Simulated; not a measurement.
**A breaking trace: 1-atom Au bridge, between Au (111) faces with pyramids**

When does the contact break, and what does it conduct before?

The experiment to be reproduced. Chains of single gold atoms pulled in an STM with a force sensor at low temperature conduct close to 1 G0 and break at 1.5 ± 0.3 nN (Rubio-Bollinger et al., Phys. Rev. Lett. (2001), arXiv:cond-mat/0105277).

Program: an electronic-structure code. Level of theory: DFT PBE, plane waves, PAW; relaxation of a junction, electrodes held but for their tips, in the first sound run; inputs show where later runs differ. Results are calculated unless marked as measured.

### Step 1. Starting point

The cell holds 63 atoms: 63 Au. Cell: a = 8.825 Å, b = 8.825 Å, c = 26.575 Å, α = 90.0°, β = 90.0°, γ = 60.0°. Electrodes: Au (111) 3x3 face with a four-atom pyramid; the apex atoms were set 5.295 Å apart. Regions: lower lead, 31 atoms (31 Au); bridge, 1 atom (1 Au); upper lead, 31 atoms (31 Au). The structure is stacked along c, and the current runs across the ab planes.

### Step 2. Relaxation of the scattering region, displacement 0 Å

The bridge and the electrodes' tips relax, while 54 atoms stay at the lead's spacing, so that the ends still repeat as a lead.

Input file input.yaml:

```yaml
crystal:
  lattice:
    - [8.8246926292, 0.0, 0.0]
    - [4.4123463146, 7.6424079975, 0.0]
    - [0.0, 0.0, 26.5745608592]
  atoms:
    - { symbol: Au, position: [0.722222222, 0.722222222, 0.0] }
    - { symbol: Au, position: [0.722222222, 0.055555556, 0.0] }
    - { symbol: Au, position: [0.722222222, 0.388888889, 0.0] }
    - { symbol: Au, position: [0.055555556, 0.722222222, 0.0] }
    - { symbol: Au, position: [0.055555556, 0.055555556, 0.0] }
    - { symbol: Au, position: [0.055555556, 0.388888889, 0.0] }
    - { symbol: Au, position: [0.388888889, 0.722222222, 0.0] }
    - { symbol: Au, position: [0.388888889, 0.055555556, 0.0] }
    - { symbol: Au, position: [0.388888889, 0.388888889, 0.0] }
    - { symbol: Au, position: [0.833333333, 0.833333333, 0.090378807] }
    - { symbol: Au, position: [0.833333333, 0.166666667, 0.090378807] }
    - { symbol: Au, position: [0.833333333, 0.5, 0.090378807] }
    - { symbol: Au, position: [0.166666667, 0.833333333, 0.090378807] }
    - { symbol: Au, position: [0.166666667, 0.166666667, 0.090378807] }
    - { symbol: Au, position: [0.166666667, 0.5, 0.090378807] }
    - { symbol: Au, position: [0.5, 0.833333333, 0.090378807] }
    - { symbol: Au, position: [0.5, 0.166666667, 0.090378807] }
    - { symbol: Au, position: [0.5, 0.5, 0.090378807] }
    - { symbol: Au, position: [0.944444444, 0.944444444, 0.180757615] }
    - { symbol: Au, position: [0.944444444, 0.277777778, 0.180757615] }
    - { symbol: Au, position: [0.944444444, 0.611111111, 0.180757615] }
    - { symbol: Au, position: [0.277777778, 0.944444444, 0.180757615] }
    - { symbol: Au, position: [0.277777778, 0.277777778, 0.180757615] }
    - { symbol: Au, position: [0.277777778, 0.611111111, 0.180757615] }
    - { symbol: Au, position: [0.611111111, 0.944444444, 0.180757615] }
    - { symbol: Au, position: [0.611111111, 0.277777778, 0.180757615] }
    - { symbol: Au, position: [0.611111111, 0.611111111, 0.180757615] }
    - { symbol: Au, position: [0.388888889, 0.388888889, 0.271136422] }
    - { symbol: Au, position: [0.722222222, 0.388888889, 0.271136422] }
    - { symbol: Au, position: [0.388888889, 0.722222222, 0.271136422] }
    - { symbol: Au, position: [0.5, 0.5, 0.355188713] }
    - { symbol: Au, position: [0.511331839, 0.5, 0.454810596] }
    - { symbol: Au, position: [0.5, 0.5, 0.554432479] }
    - { symbol: Au, position: [0.611111111, 0.611111111, 0.63848477] }
    - { symbol: Au, position: [0.277777778, 0.611111111, 0.63848477] }
    - { symbol: Au, position: [0.611111111, 0.277777778, 0.63848477] }
    - { symbol: Au, position: [0.388888889, 0.388888889, 0.728863578] }
    - { symbol: Au, position: [0.388888889, 0.722222222, 0.728863578] }
    - { symbol: Au, position: [0.388888889, 0.055555556, 0.728863578] }
    - { symbol: Au, position: [0.722222222, 0.388888889, 0.728863578] }
    - { symbol: Au, position: [0.722222222, 0.722222222, 0.728863578] }
    - { symbol: Au, position: [0.722222222, 0.055555556, 0.728863578] }
    - { symbol: Au, position: [0.055555556, 0.388888889, 0.728863578] }
    - { symbol: Au, position: [0.055555556, 0.722222222, 0.728863578] }
    - { symbol: Au, position: [0.055555556, 0.055555556, 0.728863578] }
    - { symbol: Au, position: [0.5, 0.5, 0.819242385] }
    - { symbol: Au, position: [0.5, 0.833333333, 0.819242385] }
    - { symbol: Au, position: [0.5, 0.166666667, 0.819242385] }
    - { symbol: Au, position: [0.833333333, 0.5, 0.819242385] }
    - { symbol: Au, position: [0.833333333, 0.833333333, 0.819242385] }
    - { symbol: Au, position: [0.833333333, 0.166666667, 0.819242385] }
    - { symbol: Au, position: [0.166666667, 0.5, 0.819242385] }
    - { symbol: Au, position: [0.166666667, 0.833333333, 0.819242385] }
    - { symbol: Au, position: [0.166666667, 0.166666667, 0.819242385] }
    - { symbol: Au, position: [0.611111111, 0.611111111, 0.909621193] }
    - { symbol: Au, position: [0.611111111, 0.944444444, 0.909621193] }
    - { symbol: Au, position: [0.611111111, 0.277777778, 0.909621193] }
    - { symbol: Au, position: [0.944444444, 0.611111111, 0.909621193] }
    - { symbol: Au, position: [0.944444444, 0.944444444, 0.909621193] }
    - { symbol: Au, position: [0.944444444, 0.277777778, 0.909621193] }
    - { symbol: Au, position: [0.277777778, 0.611111111, 0.909621193] }
    - { symbol: Au, position: [0.277777778, 0.944444444, 0.909621193] }
    - { symbol: Au, position: [0.277777778, 0.277777778, 0.909621193] }
kpoints:
  mp_grid: { grid: [2, 2, 1] }
scf:
  occupations: { method: fermi_dirac, width: 0.1 }
hamiltonian:
  xc: pbe
relax:
  constraints:
    - { sites: [0, 1, 2, 3, 4, 5, 6, 7, 8, 9, 10, 11, 12, 13, 14, 15, 16, 17, 18, 19, 20, 21, 22, 23, 24, 25, 26, 36, 37, 38, 39, 40, 41, 42, 43, 44, 45, 46, 47, 48, 49, 50, 51, 52, 53, 54, 55, 56, 57, 58, 59, 60, 61, 62] }
  f_tol: 0.05
  max_steps: 45
```

Launch:

```console
$ dft run input.yaml --threads 16 --pin off --max-ram 61440MiB --backend cuda --events-out ev --progress --plain --runs-dir out --max-vram 78GiB
```

Numbers of over 12 decimals in the logs are rounded to 6 here.

What it wrote:

```text
Engine: dft, aarch64-unknown-linux-gnu
Pseudopotentials: kind: paw
Pseudopotential: Au, paw, valence charge 19, recommended cutoff 420 eV (normal), Au.paw
Functional definition: PBE
  parameter kappa = 0.804
  parameter beta = 0.066725
  exchange = pbe_x(kappa = kappa, mu = beta*pi^2/3)
  correlation = pbe_c(beta = beta)
[...]
Crystal: 63 atoms, lattice volume = 1792.239 Å³
Basis set: ecut = 420 eV, 35063 PW (Γ), exchange–correlation on 120×120×360 points (8 copies of the dense FFT grid, shifted against one another)
Bands: 719, of which v1, the nominal top of the filled ones, is band 599 counted from 1 (598 counted from 0)
Symmetry: 2 space group operations
Space group: C2 (ITA 5), of the structure as read, at distance tolerance 1.2e-4 Å
k-points: 3 of 4
Non-local potential: Au, projectors of the file, l = 0: 3, l = 1: 2, l = 2: 2, l = 3: 1
PAW form: soft (Blöchl's): semilocal exchange-correlation on the pseudo side does not see the compensation charge
PAW one-centre angular grid: Au, 590 points (default); XC on 64 Gauss nodes
Initial density: superposition of atomic densities (neutral atoms: chi_scale 0, normalization atom), corrected by the library's trained network
Initial wavefunctions: pseudopotential atomic-orbital guess
[...]
Functional: x = pbe(κ = 0.804, μ = 0.219515), c = pbe(β = 0.066725)
SCF iter   1: F=—  HF=-828395.525074 eV  |F-HF|=—  |Δ(HF+E_count)|=         —  Δρ=4.47e-3  dr2=1.26e1  ethr=1.77e-3  ⟨swp⟩=6.0  Hψ=8136  notcnv=0  defer=163
preconditioner: auto → LDOS  [metal: Δε(μ)=0.033 eV  Ē_g=8.916 eV  σ=0.100 eV  W_gap=0.08  n_scr=512 (ndim 8)  ℏωp=23.1 eV  f_vac=0.324  D(μ)=35.63/eV (n_scr^D=214)  β→1.0]
SCF iter   2: F=—  HF=-828395.154382 eV  |F-HF|=—  |Δ(HF+E_count)|=   3.71e-1  Δρ=2.90e-3  dr2=4.24e-1  ethr=1.05e-3  ⟨swp⟩=2.0  Hψ=2594  notcnv=0  defer=254
[...]
SCF iter   7: F=-828395.115493 eV  HF=-828395.115502 eV  |F-HF|=9.59e-6  |Δ(HF+E_count)|=   4.58e-6  Δρ=1.57e-5  dr2=1.10e-5  ethr=5.22e-9  ⟨swp⟩=4.0  Hψ=6481  notcnv=0
SCF 1 converged in 7 iterations: F = -828395.115493 eV  dr2 = 1.10e-5
  greatest PAW one-centre occupation: 1.000 electrons in one spin orbital (limit 2), on the Au atom at site 40 (counted from 0), in its partial waves of l = 0
relax step   1: F+E_penalty+E_count = -828395.11549250 eV  Δ(F+E_penalty+E_count) = +0.000e0 eV  max|allowed force component| = 5.890e-1 eV/Å  Δτ_max = 0.0000 Å  (7 SCF iters, dr2 threshold 6.25e-5 eV, accepted)
[...]
iter 1 solved again at ethr=7.24e-5 eV; its pass at ethr=3.10e-3 eV (dr2=8.66e-1 eV) is discarded
SCF iter   1: F=—  HF=-828395.434115 eV  |F-HF|=—  |Δ(HF+E_count)|=         —  Δρ=4.59e-3  dr2=6.37e-1  ethr=7.24e-5  ⟨swp⟩=2.0  Hψ=8141  notcnv=0  defer=251
preconditioner: auto → LDOS  [metal: Δε(μ)=0.054 eV  Ē_g=9.077 eV  σ=0.100 eV  W_gap=0.13  n_scr=512 (ndim 8)  ℏωp=23.1 eV  f_vac=0.330  D(μ)=31.01/eV (n_scr^D=176)  β→1.0]
SCF iter   2: F=—  HF=-828395.411801 eV  |F-HF|=—  |Δ(HF+E_count)|=   2.23e-2  Δρ=3.10e-3  dr2=2.69e-1  ethr=5.32e-5  ⟨swp⟩=3.0  Hψ=3626  notcnv=0  defer=251
[...]
SCF iter   6: F=-828395.353361 eV  HF=-828395.353370 eV  |F-HF|=8.94e-6  |Δ(HF+E_count)|=   1.01e-6  Δρ=1.75e-5  dr2=1.13e-5  ethr=1.81e-9  ⟨swp⟩=3.0  Hψ=7775  notcnv=0
SCF 2 converged in 6 iterations: F = -828395.353361 eV  dr2 = 1.13e-5
relax step   2: F+E_penalty+E_count = -828395.35336111 eV  Δ(F+E_penalty+E_count) = -2.379e-1 eV  max|allowed force component| = 3.881e-1 eV/Å  Δτ_max = 0.1950 Å  (6 SCF iters, dr2 threshold 2.17e-5 eV, accepted)
[...]
SCF iter   1: F=—  HF=-828395.440255 eV  |F-HF|=—  |Δ(HF+E_count)|=         —  Δρ=1.57e-3  dr2=7.80e-2  ethr=6.27e-5  ⟨swp⟩=5.7  Hψ=5357  notcnv=0  defer=247
[...]
SCF iter   6: F=-828395.438130 eV  HF=-828395.438131 eV  |F-HF|=1.44e-6  |Δ(HF+E_count)|=   1.87e-7  Δρ=6.34e-6  dr2=1.77e-6  ethr=7.86e-10  ⟨swp⟩=4.0  Hψ=6554  notcnv=0
SCF 3 converged in 6 iterations: F = -828395.438130 eV  dr2 = 1.77e-6
relax step   3: F+E_penalty+E_count = -828395.43812963 eV  Δ(F+E_penalty+E_count) = -8.477e-2 eV  max|allowed force component| = 5.268e-2 eV/Å  Δτ_max = 0.0688 Å  (6 SCF iters, dr2 threshold 9.41e-6 eV, accepted)
[...]
SCF 4 converged in 6 iterations: F = -828395.440243 eV  dr2 = 2.33e-8
relax step   4: F+E_penalty+E_count = -828395.44024269 eV  Δ(F+E_penalty+E_count) = -2.113e-3 eV  max|allowed force component| = 1.889e-2 eV/Å  Δτ_max = 0.0170 Å  (6 SCF iters, accepted)
SCF converged after 6 iterations
[...]
- { symbol: Au, position: [0.055556, 0.388889, -2.1428570624275924e-10] }
    - { symbol: Au, position: [0.388889, 0.722222222, -2.1428570624275924e-10] }
    - { symbol: Au, position: [0.388889, 0.055556, -2.1428570624275924e-10] }
    - { symbol: Au, position: [0.388889, 0.388889, -2.1428570624275924e-10] }
    - { symbol: Au, position: [0.8333333335, 0.833333, 0.090379] }
    - { symbol: Au, position: [0.833333, 0.166667, 0.090379] }
    - { symbol: Au, position: [0.833333, 0.500000, 0.090379] }
    - { symbol: Au, position: [0.166667, 0.833333, 0.090379] }
    - { symbol: Au, position: [0.166667, 0.166667, 0.090379] }
    - { symbol: Au, position: [0.166667, 0.500000, 0.090379] }
    - { symbol: Au, position: [0.500000, 0.833333, 0.090379] }
    - { symbol: Au, position: [0.500000, 0.166667, 0.090379] }
    - { symbol: Au, position: [0.500000, 0.500000, 0.090379] }
    - { symbol: Au, position: [0.944444, 0.944444, 0.180758] }
    - { symbol: Au, position: [0.944444, 0.277777778, 0.180758] }
    - { symbol: Au, position: [0.944444, 0.611111111, 0.180758] }
    - { symbol: Au, position: [0.277778, 0.944444, 0.180758] }
    - { symbol: Au, position: [0.277778, 0.277777778, 0.180758] }
    - { symbol: Au, position: [0.277778, 0.611111111, 0.180758] }
    - { symbol: Au, position: [0.6111111115, 0.944444, 0.180758] }
    - { symbol: Au, position: [0.611111, 0.277777778, 0.180758] }
    - { symbol: Au, position: [0.611111111, 0.611111111, 0.180758] }
    - { symbol: Au, position: [0.391163, 0.391155, 0.266143] }
    - { symbol: Au, position: [0.717844, 0.391076, 0.266131] }
    - { symbol: Au, position: [0.391120, 0.717764, 0.266137] }
    - { symbol: Au, position: [0.500774, 0.500011, 0.351763] }
    - { symbol: Au, position: [0.503554, 0.500000, 0.454811] }
    - { symbol: Au, position: [0.500785, 0.499989, 0.557858] }
    - { symbol: Au, position: [0.608920, 0.608924, 0.643490] }
    - { symbol: Au, position: [0.282319, 0.608845, 0.643479] }
    - { symbol: Au, position: [0.608884, 0.282236, 0.643484] }
    - { symbol: Au, position: [0.388889, 0.388889, 0.728864] }
    - { symbol: Au, position: [0.388889, 0.722222222, 0.728864] }
    - { symbol: Au, position: [0.388889, 0.055556, 0.728864] }
    - { symbol: Au, position: [0.722222, 0.388889, 0.728864] }
    - { symbol: Au, position: [0.722222, 0.722222222, 0.728864] }
    - { symbol: Au, position: [0.722222222, 0.055556, 0.728864] }
    - { symbol: Au, position: [0.055556, 0.388889, 0.728864] }
    - { symbol: Au, position: [0.055556, 0.722222222, 0.728864] }
    - { symbol: Au, position: [0.055556, 0.055556, 0.728864] }
[...]
- { symbol: Au, position: [0.166667, 0.500000, 0.819242] }
    - { symbol: Au, position: [0.166667, 0.833333, 0.819242] }
    - { symbol: Au, position: [0.166667, 0.166667, 0.819242] }
    - { symbol: Au, position: [0.611111111, 0.611111111, 0.909621] }
    - { symbol: Au, position: [0.6111111115, 0.944444, 0.909621] }
    - { symbol: Au, position: [0.611111, 0.277777778, 0.909621] }
    - { symbol: Au, position: [0.944444, 0.611111111, 0.909621] }
    - { symbol: Au, position: [0.944444, 0.944444, 0.909621] }
    - { symbol: Au, position: [0.944444, 0.277777778, 0.909621] }
    - { symbol: Au, position: [0.277778, 0.611111111, 0.909621] }
    - { symbol: Au, position: [0.277778, 0.944444, 0.909621] }
    - { symbol: Au, position: [0.277778, 0.277777778, 0.909621] }
```

Elapsed: 4.3 s, on 1 × NVIDIA GB200 with 16 threads of Arm Neoverse V2, shared host; peak memory 1.6 GiB.

Step by step:

| step | energy less that of the first step (eV) | largest force component (eV/Å) |
| --- | --- | --- |
| 1 | 0.0000 | 0.5890 |
| 2 | -0.2379 | 0.3881 |
| 3 | -0.3226 | 0.0527 |
| 4 | -0.3248 | 0.0189 |

The run keeps the 2 symmetry operations that it works with, so distortions that break them were not tested.

The atoms that moved most (Å):

| atom | dx | dy | dz | length |
| --- | --- | --- | --- | --- |
| Au35 | 0.030 | -0.017 | 0.133 | 0.137 |
| Au28 | 0.030 | 0.017 | -0.133 | 0.137 |
| Au34 | -0.029 | -0.017 | 0.133 | 0.137 |
| Au29 | -0.029 | 0.017 | -0.133 | 0.137 |
| Au36 | 0.000 | 0.034 | 0.133 | 0.137 |
| Au30 | 0.000 | -0.034 | -0.133 | 0.137 |
| Au33 | 0.007 | 0.000 | 0.091 | 0.091 |
| Au31 | 0.007 | 0.000 | -0.091 | 0.091 |

This step gave:

```yaml
energy_at_zero_smearing: -828394.9302 eV
```

The largest force component on a free atom ends at 0.019 eV/Å, under the limit of 0.05. The apex atoms end 5.48 Å apart, and their nearest bridge atoms lie at 2.74 Å (Au–Au) and 2.74 Å (Au–Au).

[end of part 1 of 7]

[Logs are printed without paths, hosts, clocks, repeated set-up lines and the standing remarks that a program may print on its own settings, such as how far it seeks lower states.]

[Hosts, paths, dates, database ids (printed as entryN), source tags and the programs' standing remarks are cut or masked in the printed files.]
